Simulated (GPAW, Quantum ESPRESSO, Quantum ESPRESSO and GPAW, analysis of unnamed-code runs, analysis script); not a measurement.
## Do two programs agree on Sc_Al in AlP (F-43m)? (Quantum ESPRESSO and GPAW)

Aim: the levels of Sc_Al in AlP (F-43m) from two independent programs, on the same model: a cell of 54 host atoms with 1 Al taken out and 1 Sc put in. One script applies the same correction to both.

Main program and level: Quantum ESPRESSO and GPAW; two programs on one cell.

## Step 1: Starting point

The cell holds 54 atoms: 26 Al, 27 P and 1 Sc. Its edges and angles: a = 11.598 Å, b = 11.598 Å, c = 11.598 Å, α = 60.0°, β = 60.0°, γ = 60.0°. It derives from AlP (space group F-43m). Nearest the centre at fractional (0.333, 0.667, 0.667): Sc35 at 0.00 Å, P30 at 2.37 Å, P34 at 2.37 Å, P18 at 2.37 Å, P36 at 2.37 Å, Al53 at 3.87 Å, Al47 at 3.87 Å, Al51 at 3.87 Å.

As a file:

```
CELL_PARAMETERS angstrom
0.00000 8.20136 8.20136
8.20136 0.00000 8.20136
8.20136 8.20136 0.00000
ATOMIC_POSITIONS crystal
Al 0.00000 0.00000 0.00000
P 0.08333 0.08333 0.08333
Al 0.00000 0.00000 0.33333
P 0.08333 0.08333 0.41667
Al 0.00000 0.00000 0.66667
P 0.08333 0.08333 0.75000
Al 0.00000 0.33333 0.00000
P 0.08333 0.41667 0.08333
Al 0.00000 0.33333 0.33333
P 0.08333 0.41667 0.41667
Al 0.00000 0.33333 0.66667
P 0.08333 0.41667 0.75000
Al 0.00000 0.66667 0.00000
P 0.08333 0.75000 0.08333
Al 0.00000 0.66667 0.33333
P 0.08333 0.75000 0.41667
Al 0.00000 0.66667 0.66667
P 0.08333 0.75000 0.75000
Al 0.33333 0.00000 0.00000
P 0.41667 0.08333 0.08333
Al 0.33333 0.00000 0.33333
P 0.41667 0.08333 0.41667
Al 0.33333 0.00000 0.66667
P 0.41667 0.08333 0.75000
Al 0.33333 0.33333 0.00000
P 0.41667 0.41667 0.08333
Al 0.33333 0.33333 0.33333
P 0.41667 0.41667 0.41667
Al 0.33333 0.33333 0.66667
P 0.41667 0.41667 0.75000
Al 0.33333 0.66667 0.00000
P 0.41667 0.75000 0.08333
Al 0.33333 0.66667 0.33333
P 0.41667 0.75000 0.41667
Sc 0.33333 0.66667 0.66667
P 0.41667 0.75000 0.75000
Al 0.66667 0.00000 0.00000
P 0.75000 0.08333 0.08333
Al 0.66667 0.00000 0.33333
P 0.75000 0.08333 0.41667
Al 0.66667 0.00000 0.66667
P 0.75000 0.08333 0.75000
Al 0.66667 0.33333 0.00000
P 0.75000 0.41667 0.08333
Al 0.66667 0.33333 0.33333
P 0.75000 0.41667 0.41667
Al 0.66667 0.33333 0.66667
P 0.75000 0.41667 0.75000
Al 0.66667 0.66667 0.00000
P 0.75000 0.75000 0.08333
Al 0.66667 0.66667 0.33333
P 0.75000 0.75000 0.41667
Al 0.66667 0.66667 0.66667
P 0.75000 0.75000 0.75000
```

Screening for the image-charge correction: ε∞ = 8.58, ε0 = 10.80, from a response run on this crystal (DFPT, PBEsol, ph.x of Quantum ESPRESSO) at that run's own cell.

The cell's shortest repeat is 11.6 Å.

## Step 2: Quantum ESPRESSO: the charge states

Each charge needs its own total energy at its own relaxed structure. The first state starts from small random displacements of the atoms near the defect, and the others from the structure of a charge already relaxed. A uniform background keeps charged cells neutral.

Method: Quantum ESPRESSO plane-wave DFT, PBEsol, GBRV 1.5 PBEsol potentials. One state in full; the table below says how the others differ.

Contents of pw.in:

```
&CONTROL
  calculation = 'relax'
  prefix = 'pwscf'
  outdir = './tmp'
  pseudo_dir = './pseudo'
  tprnfor = .true.
  disk_io = 'low'
  nstep = 70
  forc_conv_thr = 0.00097
  etot_conv_thr = 0.0001
/
&SYSTEM
  ibrav = 0
  nat = 54
  ntyp = 3
  ecutwfc = 40
  ecutrho = 324
  nbnd = 117
  occupations = 'fixed'
  nspin = 2
  starting_magnetization(1) = 0.1667
  starting_magnetization(2) = 0.1
  starting_magnetization(3) = 0.0455
  tot_magnetization = 1
  tot_charge = -1
  nosym = .true.
/
&ELECTRONS
  conv_thr = 5d-08
  electron_maxstep = 100
  mixing_beta = 0.3
/
&IONS
  ion_dynamics = 'bfgs'
/
ATOMIC_SPECIES
Al    26.9815 al_pbesol_v1.uspp.F.UPF
P     30.9738 p_pbesol_v1.5.uspp.F.UPF
Sc    44.9559 sc_pbesol_v1.uspp.F.UPF
CELL_PARAMETERS angstrom
   0.0000000000    8.2013631476    8.2013631476
   8.2013631476    0.0000000000    8.2013631476
   8.2013631476    8.2013631476    0.0000000000
ATOMIC_POSITIONS crystal
Al    -0.0001291097    0.0000625725   -0.0000460466
P      0.0830508325    0.0836389305    0.0834978937
[... 2 atom lines left out ...]
Al    -0.0019629425    0.0031494640    0.6664832421
[... 12 atom lines left out ...]
P      0.0672840062    0.7561822579    0.7562084928
[... 4 atom lines left out ...]
Al     0.3333428434    0.0001169635    0.6668902734
[... 5 atom lines left out ...]
Al     0.3339488384    0.3301922879    0.6671350262
P      0.4226372910    0.4009049130    0.7563131569
Al     0.3334525384    0.6670047524    0.0001004046
[... 2 atom lines left out ...]
P      0.4226924309    0.7563377712    0.4007064340
Sc     0.3303916809    0.6638818329    0.6636469059
P      0.4192059539    0.7526822070    0.7526316966
[... 10 atom lines left out ...]
Al     0.6695581522    0.3317289831    0.6662634115
[... 3 atom lines left out ...]
Al     0.6696560081    0.6665616946    0.3316045703
[... 1 atom line left out ...]
Al     0.6666634452    0.6668755352    0.6668878611
P      0.7483948585    0.7502073083    0.7502040891
K_POINTS crystal
1
0.25 0.25 0.25 1.0
```

Contents of pp_potential.in:

```
&INPUTPP
  prefix = 'pwscf'
  outdir = './tmp'
  filplot = 'potential.dat'
  plot_num = 11
/
&PLOT
  nfile = 1
  filepp(1) = 'potential.dat'
  iflag = 3
  output_format = 6
  fileout = 'potential.cube'
/
```

Command:

```console
$ OMP_NUM_THREADS=1 mpirun -n 8 pw.x -in pw.in > pw.out
$ OMP_NUM_THREADS=1 mpirun -n 8 pp.x -in pp_potential.in > pp_potential.out
```

What it wrote:

```text
[shortened: banners, details of potentials and solvers, and blank lines are left out]
     Message from routine setup:
     the system is metallic, specify occupations
     bravais-lattice index     =            0
     lattice parameter (alat)  =      21.9179  a.u.
     unit-cell volume          =    7445.3432 (a.u.)^3
     number of atoms/cell      =           54
     number of atomic types    =            3
     number of electrons       =       225.00 (up: 113.00, down: 112.00)
     number of Kohn-Sham states=          117
     kinetic-energy cutoff     =      40.0000  Ry
     charge density cutoff     =     324.0000  Ry
     scf convergence threshold =      5.0E-08
     mixing beta               =       0.3000
     number of iterations used =            8  plain     mixing
     energy convergence thresh.=      1.0E-04
     force convergence thresh. =      9.7E-04
     Exchange-correlation= SLA  PW   PSX  PSC
                           (   1   4  10   8   0   0   0)
[...]
k = 0.1768 0.1768 0.1768 ( 31782 PWs)   bands (ev):
   -43.2014 -21.9792 -21.9786 -21.9717  -6.3766  -5.7980  -5.4704  -5.4703
[...]
highest occupied, lowest unoccupied level (ev):     6.9318    7.0553
!    total energy              =    -686.88168212 Ry
     estimated scf accuracy    <          3.3E-10 Ry
[...]
total magnetization       =     1.00 Bohr mag/cell
     absolute magnetization    =     1.10 Bohr mag/cell
     convergence has been achieved in   9 iterations
     Forces acting on atoms (cartesian axes, Ry/au):
     atom    1 type  1   force =     0.00057227   -0.00030574   -0.00035238
[...]
Total force =     0.003395     Total SCF correction =     0.000027
[...]
bfgs converged in   8 scf cycles and   7 bfgs steps
[...]
End of BFGS Geometry Optimization
     Final energy             =    -686.8816821249 Ry
[...]
ATOMIC_POSITIONS (crystal)
Al               0.0003126698       -0.0000217703       -0.0002043993
[...]
JOB DONE.
```

The job ended after 12 min (8 MPI ranks of Arm Neoverse V2, shared host; peak memory 4.2 GiB).

The runs, on 8 MPI ranks of Arm Neoverse V2, shared host:

| charge | moment held (μB) | k-points | occupations | outcome | force calls | largest force component (eV/Å) | time |
| --- | --- | --- | --- | --- | --- | --- | --- |
| 0 | no spin | one point at (¼, ¼, ¼) | fixed | converged | 15 | 0.019 | 11 min |
| 0 | no spin | 2×2×2 shifted by half a step | fixed | converged | 1 | 0.15 | 2.7 min |
| −1 | 1 | one point at (¼, ¼, ¼) | fixed | converged | 8 | 0.018 | 12 min |
| −1 | 1 | 2×2×2 shifted by half a step | fixed | converged | 1 | 0.16 | 5.9 min |

## Step 3: GPAW: the charge states

Each charge needs its own total energy at its own relaxed structure. GPAW starts from the structures that Quantum ESPRESSO relaxed in the same cell. A uniform background keeps charged cells neutral.

Method: GPAW plane-wave PAW DFT, PBEsol. One state in full; the table below says how the others differ.

Contents of run.py:

```python
import numpy as np
from ase.io import read, write
from ase.parallel import parprint, world
from gpaw import GPAW, PW
from gpaw import setup_paths
from ase.optimize import BFGS

setup_paths.insert(0, '.')
atoms = read('POSCAR')
magmoms = np.zeros(len(atoms))
magmoms[[34, 33, 29, 17, 35]] = 1 / 5
atoms.set_initial_magnetic_moments(magmoms)
calc = GPAW(mode=PW(550),
            xc='PBEsol',
            kpts=[[0.25, 0.25, 0.25]],
            charge=-1,
            occupations={'name': 'fermi-dirac', 'width': 0.001, 'fixmagmom': True},
            nbands=121,
            convergence={'density': 1e-05, 'forces': 0.001},
            maxiter=150,
            symmetry='off',
            txt='gpaw.txt')
atoms.calc = calc
opt = BFGS(atoms, trajectory='relax.traj', logfile='-')
done = opt.run(fmax=0.025, steps=80)
parprint('Converged:', done)
energy = atoms.get_potential_energy()
forces = atoms.get_forces()
parprint(f'Energy: {energy:.6f} eV, largest force {np.linalg.norm(forces, axis=1).max():.4f} eV/A')
calc.write('gs.gpw')
write('final.xyz', atoms)
parprint('Moments:', atoms.get_magnetic_moments().round(3))
for s in range(calc.get_number_of_spins()):
    parprint('Levels (eV), spin', s, calc.get_eigenvalues(kpt=0, spin=s)[-16:].round(3))
field = calc.get_electrostatic_potential()
if world.rank == 0:
    np.save('potential.npy', field)
field = calc.get_pseudo_density()
if world.rank == 0:
    np.save('density.npy', field)
field = calc.get_pseudo_density(spin=0) - calc.get_pseudo_density(spin=1)
if world.rank == 0:
    np.save('spin.npy', field)
```

Contents of POSCAR:

```
Al P  Al P  Al P  Al P  Al P  Al P  Al P  Al P  Al P  Al P  Al P  Al P  Al P  Al P  Al P  Al P  Al P  Sc P  Al P  Al P  Al P  Al P  Al P  Al P  Al P  Al P  Al P 
 1.0000000000000000
     0.0000000000000000    8.2013631478790092    8.2013631478790092
     8.2013631478790092    0.0000000000000000    8.2013631478790092
     8.2013631478790092    8.2013631478790092    0.0000000000000000
 Al  P   Al  P   Al  P   Al  P   Al  P   Al  P   Al  P   Al  P   Al  P   Al  P   Al  P   Al  P   Al  P   Al  P   Al  P   Al  P   Al  P   Sc  P   Al  P   Al  P   Al  P   Al  P   Al  P   Al  P   Al  P   Al  P   Al  P  
   1   1   1   1   1   1   1   1   1   1   1   1   1   1   1   1   1   1   1   1   1   1   1   1   1   1   1   1   1   1   1   1   1   1   1   1   1   1   1   1   1   1   1   1   1   1   1   1   1   1   1   1   1   1
Direct
  0.0003126698473954 -0.0000217703157048 -0.0002043993159959
  0.0841233850554950  0.0832415292553238  0.0831095591842378
[... 14 atom lines left out ...]
  0.0003298629106444  0.6659330721750920  0.6658702396886329
  0.0660957229731797  0.7566642130518182  0.7566118621014851
[... 4 atom lines left out ...]
  0.3335101045569484 -0.0001119525181059  0.6668620998895821
[... 5 atom lines left out ...]
  0.3324333304493047  0.3339451330857297  0.6657663823887798
  0.4231476705252141  0.3996402243513567  0.7565948284209436
  0.3335382644357291  0.6669684857102752 -0.0001414756988253
[... 1 atom line left out ...]
  0.3324344875242115  0.6658397041905404  0.3338658792010945
  0.4232180981762024  0.7567172920939290  0.3994650011250608
  0.3296375507317544  0.6631768691994417  0.6629861010213224
  0.4187076297884187  0.7522693424843794  0.7522435191591775
[... 10 atom lines left out ...]
  0.6696285633515681  0.3318827605903921  0.6668507681169213
[... 5 atom lines left out ...]
  0.6663251197853246  0.6670011783677614  0.6669291781685647
  0.7498883970549755  0.7495153590108616  0.7494640799459946
```

Command:

```console
$ gpaw-setup -f PBEsol Al P Sc
$ OMP_NUM_THREADS=1 mpirun -n 8 gpaw python run.py > stdout
```

What it wrote:

```text
[shortened: banners, details of potentials and solvers, and blank lines are left out]
Input parameters:
  mode=PW(ecut=550.0),
  charge=-1,
  convergence={'density': 1e-05, 'forces': 0.001},
  kpts=KPoints(kpts=array([[0.25, 0.25, 0.25]])),
  maxiter=150,
  nbands=121,
  occupations=Occupations(name='fermi-dirac', width=0.001, fixmagmom=True),
  symmetry=Symmetry(point_group=False, time_reversal=False),
  xc=XC(name='PBEsol')
Atoms  # Å, Bohr magnetons
|    | symbol |         x |         y |         z |    initial magnetic moments |
|  0 |     Al | -0.001855 |  0.000888 |  0.002386 | ( 0.0000,  0.0000,  0.0000) |
[...]
Unit cell  # Å
| periodic |        x |        y |        z |   lengths |    angles |
|      yes | 0.000000 | 8.201363 | 8.201363 | 11.598479 | 60.000000 |
|      yes | 8.201363 | 0.000000 | 8.201363 | 11.598479 | 60.000000 |
|      yes | 8.201363 | 8.201363 | 0.000000 | 11.598479 | 60.000000 |
[...]
|  0.01486 | -0.00876 | -0.00996 |  # Al   0
[...]
SCF iterations
|iter     | |      energy | eigst |  dens |force |  magmom |
[...]
Converged in 10 steps
[...]
Energy contributions relative to reference atoms: (reference = -442853.493583)
Energy contributions:
  Kinetic:         435.370426
  Coulomb:        -365.756641
  Zero:             -0.406469
  External:          0.000000
  Xc:             -355.580791
  Entropy:          -0.000000
[...]
Free energy:    -286.373476
  Extrapolated:   -286.373476
[...]
Total magnetic moment: (0.000000, 0.000000, 0.999999)
Local magnetic moments
|        x |        y |         z |
| 0.000000 | 0.000000 |  0.003961 |  # Al   0
[...]
Fermi levels: 6.135, 5.298
[...]
| band index |      eig [eV] | occ [0-1] |      eig [eV] | occ [0-1] |
|          0 |       -44.067 |     1.000 |       -44.015 |     1.000 |
[...]
Gap: 0.120 eV
[...]
Forces  # eV/Ang
|        x |        y |        z |
| -0.00323 |  0.00409 |  0.00332 |  # Al   0
[key lines of the parts left out:]
dipole moment: (-57.364310, -33.064636, -88.964612)  # |e|*Ang
```

The runs, on 8 MPI ranks of Arm Neoverse V2, shared host:

| charge | moment held (μB) | k-points | occupations | outcome | force calls | largest force component (eV/Å) |
| --- | --- | --- | --- | --- | --- | --- |
| 0 | no spin | one point at (¼, ¼, ¼) | 0.001 eV wide | converged | 3 | 0.011 |
| 0 | no spin | 2×2×2 shifted by half a step | 0.001 eV wide | converged | 1 | 0.13 |
| −1 | 1 | one point at (¼, ¼, ¼) | 0.001 eV wide | converged | 3 | 0.016 |
| −1 | 1 | 2×2×2 shifted by half a step | 0.001 eV wide | converged | 1 | 0.17 |
| +1 | 1 | one point at (¼, ¼, ¼) | 0.001 eV wide | converged | 10 | 0.018 |

## Step 4: Corrections

A charged cell interacts with its periodic copies and the background. The energy of a point charge, screened by the host's static dielectric constant, removes the leading part. The potential at far atoms (Gaussian weight of 0.7 Å), less the host's and less the model's, gives a shift, which enters times the charge. Each program has its own host run, band edges and elemental references.

Quantum ESPRESSO, by state, in eV:

| charge | moment (μB) | energy over the host, electrons at the valence top | point-charge term | shift at far sites | its spread | correction |
| --- | --- | --- | --- | --- | --- | --- |
| 0 | 0 | -1191.73 | 0.000 | 0.101 | 0.009 | 0.000 |
| −1 | 1 | -1189.90 | 0.186 | 0.163 | 0.015 | 0.023 |

GPAW, by state, in eV:

| charge | moment (μB) | energy over the host, electrons at the valence top | point-charge term | shift at far sites | its spread | correction |
| --- | --- | --- | --- | --- | --- | --- |
| 0 | 0 | -1.086 | 0.000 | 0.033 | 0.008 | 0.000 |
| −1 | 1 | 0.672 | 0.186 | 0.091 | 0.012 | 0.095 |

## Step 5: Side by side

Gap and levels in eV, each from its own valence top; in brackets without the correction:

| program | gap | (0/−1) |
| --- | --- | --- |
| Quantum ESPRESSO | 1.450 | 1.852 (1.829) |
| GPAW | 1.446 | 1.853 (1.758) |

Formation energies in eV, Fermi level at the valence top, the exchanged atoms taken from or given to their elements:

| charge | Quantum ESPRESSO | GPAW | difference |
| --- | --- | --- | --- |
| 0 | -0.169 | -0.164 | 0.005 |
| −1 | 1.683 | 1.690 | 0.007 |

## Step 6: Summary of results

* difference in the gap: 0.004 eV
* largest difference in a level: 0.001 eV
* largest difference in a formation energy: 0.007 eV

What this shows: The corrected levels differ by at most 0.001 eV, the gaps by 0.004 eV and the formation energies by 0.007 eV. Quantum ESPRESSO gives no stable level inside the gap between charges −1 and 0 (the lowest state changes at (0/−1) 1.85 eV), in a gap of 1.45 eV. GPAW gives no stable level inside the gap between charges −1 and 0 (the lowest state changes at (0/−1) 1.85 eV), in a gap of 1.45 eV. From the first structures the second relaxations gained under 0.001 eV. Uncorrected, the levels differ by up to 0.07 eV, since the programs set the zero of the potential differently; the shift at far sites takes that out. The remarks that follow take the numbers of Quantum ESPRESSO. Of the steps between neighbouring charges, (0/−1) (1.85 eV) lies outside the gap. Where such a step puts a carrier into a host band, it costs more at these k-points than at the band edge (no band-filling term is applied), and its value means little; where the carrier stays bound, the too small gap or a large relaxation puts the step outside. At charge −1 the farther half of the atoms holds 39 % of the site moments, so the unpaired carrier is spread over the cell. At charge −1 the highest filled level, taken at these k-points, reaches the height of the host's conduction bottom or passes it, so a bound state there is at best a resonance with the band. Runs at charge +1 gave no result, so steps to that charge are missing. At the relaxations' single k-point the defect-free supercell missed the unit cell's energy by 0.09 eV an atom, so the energies were taken again on a 2×2×2 mesh, where forces reach 0.16 eV/Å: the structures are not quite minima there. Under Al-rich conditions the lowest formation energy of the charges run is negative for Fermi levels from 0.00 to 1.45 eV. Under P-rich conditions the lowest formation energy of the charges run is negative for Fermi levels from 0.00 to 1.45 eV. The foreign element is taken from its own standard phase; compounds that it forms with the host's elements would lower its chemical potential, for oxides and fluorides by several eV, and raise these energies as much, so the negative values may come from the reference alone. Core time for the states listed: 4.1 h with Quantum ESPRESSO, the first from displaced ideal sites and the others chained to it, on shared hosts. Agreement tests the programs, not the model: both share the functional, the cell, the sampling and the correction. What this leaves open: PBEsol makes the gap too small and tends to spread out bound carriers; force components of up to 0.17 eV/Å remain in a run at the final settings.

[Logs are printed without paths, hosts, clocks, repeated set-up lines and the standing remarks that a program may print on its own settings, such as how far it seeks lower states.]

[Hosts, paths, dates, database ids (printed as entryN), source tags and the programs' standing remarks are cut or masked in the printed files.]

[Where a table of states has a column of steps, it counts the stored structures, which are thinned; the runs took as many ionic steps or more.]

[For some hosts the program warned that the k-mesh of the response run may be too coarse for force constants and the static dielectric constant; such warnings are not shown here.]

[This study's Quantum ESPRESSO runs used version 7.5.]
